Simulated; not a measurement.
**AlClO (Pmmn):H_i (+1), local modes and isotope shifts**

Which modes are local to H_i in AlClO (Pmmn), and how do they shift with mass?

Method: plane-wave PAW DFT, PBEsol; finite-displacement force constants among the atoms nearest to a defect, the others at rest.

### 1. The starting structure

The cell holds 241 atoms: 80 Al, 80 Cl, 80 O and 1 H. Its edges and angles: a = 15.694 Å, b = 15.848 Å, c = 16.575 Å, α = 90.0°, β = 90.0°, γ = 66.7°. It derives from AlClO (space group Pmmn). Nearest the centre at fractional (0.457, 0.500, 0.283): Cl125 at 1.34 Å, H241 at 2.25 Å, Cl173 at 2.51 Å, Cl127 at 2.92 Å, Cl104 at 2.93 Å, Al122 at 2.93 Å, Cl78 at 3.64 Å, O106 at 3.72 Å. The cell carries charge +1.

The cell's shortest repeat is 15.7 Å.

### 2. Vibrational modes, charge +1

Forces under small displacements give the force constants. A mode that lives on the defect needs only the atoms around it, at up to six displacements each.

The 5 atoms nearest to the defect's light atom are displaced in turn, the others stay at rest.

Input file phon.qp1/input.yaml:

```yaml
crystal:
  lattice:
    - [15.69425612, 0.0, 0.0]
    - [6.27770245, 14.55146824, 0.0]
    - [0.0, 0.0, 16.57495399]
  atoms:
    - { symbol: Al, position: [0.00094033624, 0.25004156015, 0.44932471474] }
    - { symbol: Al, position: [0.10058214006, 7.065272e-05, 0.44886763253] }
[... 53 atom lines left out ...]
    - { symbol: Cl, position: [0.35001633701, 0.37435596239, 0.15082125607] }
[... 1 atom line left out ...]
    - { symbol: O, position: [0.35095179396, 0.37580799468, 0.47483165847] }
[... 14 atom lines left out ...]
    - { symbol: Al, position: [0.19691732861, 0.74972944773, 0.45436173639] }
    - { symbol: Al, position: [0.29687848853, 0.50025570951, 0.45400621331] }
[... 1 atom line left out ...]
    - { symbol: Al, position: [0.35000408735, 0.62430273283, 0.04897416834] }
    - { symbol: Cl, position: [0.2018501537, 0.50010410006, 0.3505114257] }
    - { symbol: Cl, position: [0.30766988135, 0.73313758284, 0.34185793054] }
    - { symbol: Cl, position: [0.25010293883, 0.62430569526, 0.15087571436] }
[... 1 atom line left out ...]
    - { symbol: O, position: [0.25017193535, 0.62500127824, 0.47681517845] }
[... 6 atom lines left out ...]
    - { symbol: Al, position: [0.3510014253, 0.62490542584, 0.54978777273] }
[... 8 atom lines left out ...]
    - { symbol: Al, position: [0.40069056586, 0.24989430348, 0.4487000322] }
[... 1 atom line left out ...]
    - { symbol: Al, position: [0.45005284703, 0.37420142963, 0.04936566772] }
[... 2 atom lines left out ...]
    - { symbol: Cl, position: [0.49965344104, 0.25332964764, 0.34756465032] }
[... 1 atom line left out ...]
    - { symbol: Cl, position: [0.54998321001, 0.37433536546, 0.1508190426] }
[... 1 atom line left out ...]
    - { symbol: O, position: [0.55027689356, 0.37577750959, 0.47490609572] }
[... 4 atom lines left out ...]
    - { symbol: Al, position: [0.4512570704, 0.3741785109, 0.54812586372] }
[... 9 atom lines left out ...]
    - { symbol: Al, position: [0.40524475932, 0.74967554884, 0.45431513967] }
    - { symbol: Al, position: [0.50484312319, 0.50021055112, 0.45402358359] }
[... 1 atom line left out ...]
    - { symbol: Al, position: [0.55043025233, 0.62429928361, 0.04909120537] }
    - { symbol: Cl, position: [0.39432050318, 0.51655247219, 0.34242245204] }
    - { symbol: Cl, position: [0.49996159786, 0.74999434486, 0.35065044758] }
    - { symbol: Cl, position: [0.44993414468, 0.62430572837, 0.15088762354] }
[... 1 atom line left out ...]
    - { symbol: O, position: [0.45175350865, 0.62496062105, 0.47680758605] }
[... 1 atom line left out ...]
    - { symbol: O, position: [0.3999982743, 0.49932855778, 0.02335414847] }
[... 11 atom lines left out ...]
    - { symbol: O, position: [0.40080628696, 0.50033253597, 0.51999461365] }
[... 1 atom line left out ...]
    - { symbol: Al, position: [0.60134167427, 0.24985303335, 0.44882074061] }
[... 1 atom line left out ...]
    - { symbol: Al, position: [0.6502000129, 0.37422850563, 0.04939749618] }
[... 2 atom lines left out ...]
    - { symbol: Cl, position: [0.70108103616, 0.25025786357, 0.34822535125] }
[... 1 atom line left out ...]
    - { symbol: Cl, position: [0.74997012591, 0.37438402119, 0.15073385815] }
[... 17 atom lines left out ...]
    - { symbol: Al, position: [0.70242254994, 0.49986707905, 0.45129778698] }
[... 2 atom lines left out ...]
    - { symbol: Cl, position: [0.60007068911, 0.49991097467, 0.35054968045] }
[... 1 atom line left out ...]
    - { symbol: Cl, position: [0.64993607552, 0.62429994021, 0.15065364539] }
[... 3 atom lines left out ...]
    - { symbol: O, position: [0.6000126662, 0.49932873342, 0.02327642188] }
[... 11 atom lines left out ...]
    - { symbol: O, position: [0.60165961499, 0.49980561058, 0.52522957026] }
[... 49 atom lines left out ...]
    - { symbol: H, position: [0.35045062485, 0.62585891116, 0.34176128878] }
  host:
    repeats: [5, 2, 2]
    atoms:
      - { symbol: Al, position: [0.0, 0.5, 0.90070797] }
      - { symbol: Al, position: [0.5, 0.0, 0.90070797] }
      # ... 10 more atoms of the perfect host
total_charge: 1
basis:
  ecutwfc: 420
  xc_grid: 2
hamiltonian:
  xc: pbesol
kpoints:
  mp_grid: { grid: [1, 1, 1] }
scf:
  occupations: { method: fermi_dirac, width: 0.01 }
  max_iter: 80
output: {}
checkpoint:
  read: "../qp1.relax_smeared.run"
  write: "../phon.qp1.run"
  compress: false
  write_wavefunctions: false
  write_every: 100000
phonons:
  supercell: [1, 1, 1]
  displaced_sites: [77, 80, 124, 128, 240]
```

On the command line:

```sh
$ dft run input.yaml --threads 4 --pin off --max-ram 15073MiB --backend cpu --events-out ev --progress --plain --runs-dir out
```

Numbers of over 12 decimals in the logs are rounded to 6 here.

What it wrote:

```text
[... repeated set-up lines and file paths are left out, and long positions are rounded to six places ...]
Engine: dft, aarch64-unknown-linux-gnu
Pseudopotentials: kind: paw
Pseudopotential: Al, paw, valence charge 3, recommended cutoff 420 eV (normal), Al.paw
Pseudopotential: Cl, paw, valence charge 7, recommended cutoff 420 eV (normal), Cl.paw
Pseudopotential: O, paw, valence charge 6, recommended cutoff 420 eV (normal), O.paw
Pseudopotential: H, paw, valence charge 1, recommended cutoff 420 eV (normal), H.paw
Functional definition: PBEsol
  exchange = pbesol_x
  correlation = pbesol_c
Crystal: 241 atoms, lattice volume = 3785.296 Å³
Basis set: ecut = 420 eV, 73975 PW (Γ), exchange–correlation on 216×216×240 points (8 copies of the dense FFT grid, shifted against one another)
Bands: 881, of which v1, the nominal top of the filled ones, is band 640 counted from 1 (639 counted from 0)
Symmetry: 1 space group operations
k-points: 1
Non-local potential: Al, projectors of the file, l = 0: 2, l = 1: 2, l = 2: 1
Non-local potential: Cl, projectors of the file, l = 0: 2, l = 1: 2, l = 2: 2
Non-local potential: O, projectors of the file, l = 0: 2, l = 1: 2, l = 2: 1
Non-local potential: H, projectors of the file, l = 0: 2, l = 1: 1
PAW form: soft (Blöchl's): semilocal exchange-correlation on the pseudo side does not see the compensation charge
PAW frozen core: Al, regenerated for the run's functional, and the local potential with it (the file was generated under x = pbe(κ = 0.804, μ = 0.219515), c = pbe(β = 0.066725))
PAW frozen core: Cl, regenerated for the run's functional, and the local potential with it (the file was generated under x = pbe(κ = 0.804, μ = 0.219515), c = pbe(β = 0.066725))
PAW frozen core: O, regenerated for the run's functional, and the local potential with it (the file was generated under x = pbe(κ = 0.804, μ = 0.219515), c = pbe(β = 0.066725))
PAW one-centre angular grid: Al, 110 points (default); XC on 64 Gauss nodes
PAW one-centre angular grid: Cl, 110 points (default); XC on 64 Gauss nodes
PAW one-centre angular grid: O, 110 points (default); XC on 64 Gauss nodes
PAW one-centre angular grid: H, 110 points (default); XC on 64 Gauss nodes
Initial density: read from a saved state, or passed on in memory by an earlier SCF of this step, an earlier step, the calling program or the single point that the run made first
Stability of the state it starts from, as read at its close in the unpolarized treatment: not read negative (Ritz values of 1 − χ₀K, real part plus size of imaginary part, from 1.0 to 1.2, by its mixing steps under no symmetry)
Initial wavefunctions: those read from a saved state, or passed on in memory by an earlier step or the calling program
Functional: x = pbesol(κ = 0.804, μ = 0.123457), c = pbesol(β = 0.046)
iter 1 solved again at ethr=2.88e-12 eV; its pass at ethr=3.10e-3 eV (dr2=3.69e-8 eV) is discarded
SCF iter   1: F=—  HF=-172087.811416 eV  |F-HF|=—  |Δ(HF+E_count)|=         —  Δρ=1.06e-6  dr2=3.70e-8  ethr=2.88e-12  ⟨swp⟩=3.0  Hψ=2451  notcnv=0
preconditioner: auto → Resta (q_TF=auto, 2.277 Å⁻¹)  ε∞=3.2  [insulator: Δε(μ)=5.441 eV  Ē_g=14.495 eV  σ=0.010 eV  W_gap=1.00  n_scr=750 (ndim 8)  ℏωp=21.6 eV  f_vac=0.105  D(μ)=0.00/eV (n_scr^D=0)  ε∞_Penn≈3.2]
SCF iter   2: F=—  HF=-172087.811416 eV  |F-HF|=—  |Δ(HF+E_count)|=  5.24e-10  Δρ=3.60e-7  dr2=5.82e-9  ethr=2.88e-12  ⟨swp⟩=2.0  Hψ=1496  notcnv=0
SCF iter   3: F=—  HF=-172087.811416 eV  |F-HF|=—  |Δ(HF+E_count)|=   2.91e-9  Δρ=1.87e-7  dr2=2.21e-9  ethr=1.00e-12  ⟨swp⟩=3.0  Hψ=1466  notcnv=0
SCF iter   4: F=—  HF=-172087.811416 eV  |F-HF|=—  |Δ(HF+E_count)|=   3.75e-9  Δρ=9.36e-8  dr2=3.96e-10  ethr=1.00e-12  ⟨swp⟩=2.0  Hψ=1062  notcnv=0
SCF iter   5: F=-172087.811416 eV  HF=-172087.811416 eV  |F-HF|=0.00e0  |Δ(HF+E_count)|=  2.62e-10  Δρ=1.40e-8  dr2=1.37e-11  ethr=1.00e-12  ⟨swp⟩=3.0  Hψ=2886  notcnv=0
[...]
SCF 9 converged in 10 iterations: F = -172087.811401 eV  dr2 = 1.54e-13
[...]
SCF 10 converged in 9 iterations: F = -172087.811382 eV  dr2 = 3.80e-12
[...]
SCF 11 converged in 10 iterations: F = -172087.811395 eV  dr2 = 1.48e-13
[...]
SCF 12 converged in 9 iterations: F = -172087.811403 eV  dr2 = 2.67e-12
[...]
SCF 13 converged in 10 iterations: F = -172087.811392 eV  dr2 = 1.45e-13
[...]
SCF 14 converged in 8 iterations: F = -172087.811421 eV  dr2 = 4.86e-12
[...]
SCF 27 converged in 10 iterations: F = -172087.811393 eV  dr2 = 1.79e-13
[...]
eigensolver tolerance schedule calibrated: the retry pair's looser diagonalisation under-reported the residual by θ = 0.66 (0.10/decade); [...]
[...]
SCF 28 converged in 9 iterations: F = -172087.811335 eV  dr2 = 2.23e-12
[...]
SCF 29 converged in 10 iterations: F = -172087.811324 eV  dr2 = 2.38e-13
[...]
SCF 30 converged in 9 iterations: F = -172087.811375 eV  dr2 = 2.63e-12
[...]
SCF 31 converged in 10 iterations: F = -172087.811389 eV  dr2 = 2.31e-13
SCF converged after 5 iterations
Free energy (F): -172087.811416 eV
Harris-Foulkes:  -172087.811416 eV  (|F-HF|=0.00e0)
Internal energy: -172087.811416 eV  (E = F + TS)
E sigma→0 (E₀):  -172087.811416 eV
Fermi energy:    5.906599 eV
--- Per-component energies (eV) ---
  E_band       = -3475.779173
  E_kinetic    = 29268.041016
  E_local      = -79552.456368  (includes V_loc(G=0)·N_el)
  E_nonlocal   = 6901.299734
  E_hartree    = 31308.335376
  E_xc         = -17621.311635
  E_vxc        = -19743.965262  (∫ρ·V_xc dr)
  E_paw        = -99940.173996  (= ΣΔE_a)
  E_vpaw       = -2965.574846  (= ΣTr[D̂ρ^β])
  E_aug_tail   = 0.205732  (compensation charges beyond the density's cutoff)
  E_ewald      = -42462.379998
  E_core_change = 10.628724  (= ΣΔE_core)
  E_smearing   = -0.000000  (= −TS)
  E_closure    = 0.000000  (closes the sum)
  E_deformation_potential = 12.017208  (in the stress; not in F)
  Σ components = -172087.811416   (vs F -172087.811416, Δ=0.00e0)
--- Forces (eV/Å), atoms counted from 1 ---
  atom   1  Al     0.00009569    -0.00080906    -0.00096354
  atom   2  Al    -0.00005876    -0.00115554    -0.00211767
  [... 75 atoms left out ...]
  atom  78  Cl    -0.00110609    -0.00265118     0.00232019
  atom  79  Cl    -0.00053291    -0.00005800    -0.00041346
  [... 24 atoms left out ...]
  atom 104  Cl     0.00002622     0.00039782    -0.00007669
  [... 1 atom left out ...]
  atom 106  O      0.00073406    -0.00091441     0.00055886
  [... 15 atoms left out ...]
  atom 122  Al    -0.00138996     0.00068709     0.00449921
  [... 2 atoms left out ...]
  atom 125  Cl    -0.00136829     0.00233946     0.00309687
  [... 1 atom left out ...]
  atom 127  Cl     0.00098456    -0.00021955    -0.00271318
  [... 1 atom left out ...]
  atom 129  O     -0.00481786     0.00218203    -0.00277350
  [... 43 atoms left out ...]
  atom 173  Cl     0.00004554    -0.00203021    -0.00305770
  [... 67 atoms left out ...]
  atom 241  H      0.00531632    -0.00206969    -0.00146892
  max |Σ_I F_I| component: 2.38e-4 eV/Å
--- Band table (eV) ---
  k-point 0: bands = ["-16.1112", "-15.7840", "-15.7709", "-15.7326", [... 873 left out ...] "13.5434", "13.5714", "13.5769", "13.5815"]
--- Phonons: 30 displaced members + reference (amplitude 0.0025 Å, Σ member SCF iterations 283) ---
  symmetry images taken by strict's conditions (phonons.symmetry_images: auto; settled by no image being taken that strict refuses)
  force constants formed among 5 of 241 sites (Cl 77, O 80, Cl 124, O 128, H 240); the other 236 at rest. The modes move the named sites alone.
  the frequencies, the zero-point energy and the sums are of the block with the acoustic sum rule laid on its rows. Row sums over every site: 4.7e-4 eV/Å² at the most
  transpose residual: 2.3e-5 eV/Å²
  largest component of a force at the reference: 6.4e-3 eV/Å on a named site, 4.6e-3 eV/Å on a site at rest
  frequencies among the named sites at Γ of the cell (cm⁻¹): 100.19 161.58 190.78 200.48 201.13 321.28 402.74 428.86 433.02 455.39 677.25 682.59 821.02 848.79 984.02
  unstable modes among the named sites: 0
  frequencies as built, with no sum rule (cm⁻¹): 100.19 161.57 190.79 200.48 201.13 321.28 402.74 428.86 433.02 455.39 677.25 682.59 821.03 848.72 984.02
  zero-point energy: 0.428312 eV/cell   skipped modes (ω ≤ 0): 0
  not written: the harmonic force-constant file, the file of eigenvectors (these modes' are written with the force constants), the density of states and the dispersion, which are of every site
```

The job ended after 60 min (4 threads of Arm Neoverse V2, shared host; peak memory 7.5 GiB; 3.9 h of CPU time).

Frequencies (cm⁻¹): 100, 162, 191, 200, 201, 321, 403, 429, 433, 455, 677, 683, 821, 849, 984.

The highest modes, neighbours within 0.3 cm⁻¹ together, with the atoms that hold the largest share of the mass-weighted motion:

```csv
mode (cm⁻¹),modes,mostly on,share
984,1,H241,0.94
849,1,H241,0.98
821,1,H241,0.98
683,1,2 O atoms,0.97
677,1,2 O atoms,1.00
455,1,2 O atoms,1.00
433,1,2 O atoms,1.00
429,1,2 O atoms,0.98
403,1,2 O atoms,0.99
321,1,2 Cl atoms,0.99
201,1,2 Cl atoms,1.00
200,1,2 Cl atoms,0.98
```

Displacements in the mode at 984 cm⁻¹, the longest set to 1:

```csv
atom,x,y,z
H241,0.00,-1.00,0.00
O81,0.00,0.03,0.00
O129,0.00,0.03,0.00
Cl78,0.00,0.02,-0.01
```

The same force constants with one atom's mass changed (harmonic; one of equivalent atoms and modes; a selection: the three modes with most weight on each atom were tried, and rows pass where the shift fits the atom's share). 0.113 u is the muon, whose zero-point motion makes the harmonic value poor.

```csv
atom,mass (u),new mass (u),mode (cm⁻¹),with the new mass (cm⁻¹),old over new
Cl125,35.450,36.966,201,199,1.011
Cl78,35.450,36.966,191,188,1.015
Cl78,35.450,36.966,162,160,1.013
Cl78,35.450,36.966,100,99,1.010
H241,1.008,0.113,849,2514,0.338
H241,1.008,0.113,821,2431,0.338
H241,1.008,2.014,984,739,1.331
H241,1.008,2.014,849,606,1.401
H241,1.008,2.014,821,586,1.401
H241,1.008,3.016,849,501,1.694
H241,1.008,3.016,821,484,1.695
```

### 3. Results

```json
{
  "atoms displaced": "5",
  "highest modes": "984, 849, 821, 683 cm⁻¹",
  "highest mode lies on": "H241, share 0.94"
}
```

The highest mode among the displaced atoms lies at 984 cm⁻¹, with a share of 0.94 on H241. More than 3 % above the host's highest zone-centre mode (783 cm⁻¹, from a linear-response run of the host's unit cell, which may be at another functional or a lower cutoff, so it is good to some per cent) lie 984 cm⁻¹ (H241), 849 cm⁻¹ (H241), 821 cm⁻¹ (H241). A mode above the host's spectrum can't spread into the crystal, and holding atoms can only lower the highest mode, so that one is local unless the host has higher modes off the zone centre. In the relaxed cell the nearest neighbours of H241 are Cl78 at 1.56 Å, Cl125 at 1.59 Å and O81 at 2.74 Å. Deuterium moves the 984 cm⁻¹ mode to 739 cm⁻¹, a ratio of 1.331 against √2 = 1.414 for a hydrogen on a fixed wall. The deuterium mode falls into the host's spectrum, where it can mix. Limits: harmonic modes at zero temperature, the far atoms held, one cell of 241 atoms sampled at the zone centre, and PBEsol's own bond lengths, which move frequencies by a few per cent.

[Logs are printed without paths, hosts, clocks, repeated set-up lines and the standing remarks that a program may print on its own settings, such as how far it seeks lower states.]

[Hosts, paths, dates, database ids (printed as entryN), source tags and the programs' standing remarks are cut or masked in the printed files.]

[For some hosts the program warned that the k-mesh of the response run may be too coarse for force constants and the static dielectric constant; such warnings are not shown here.]
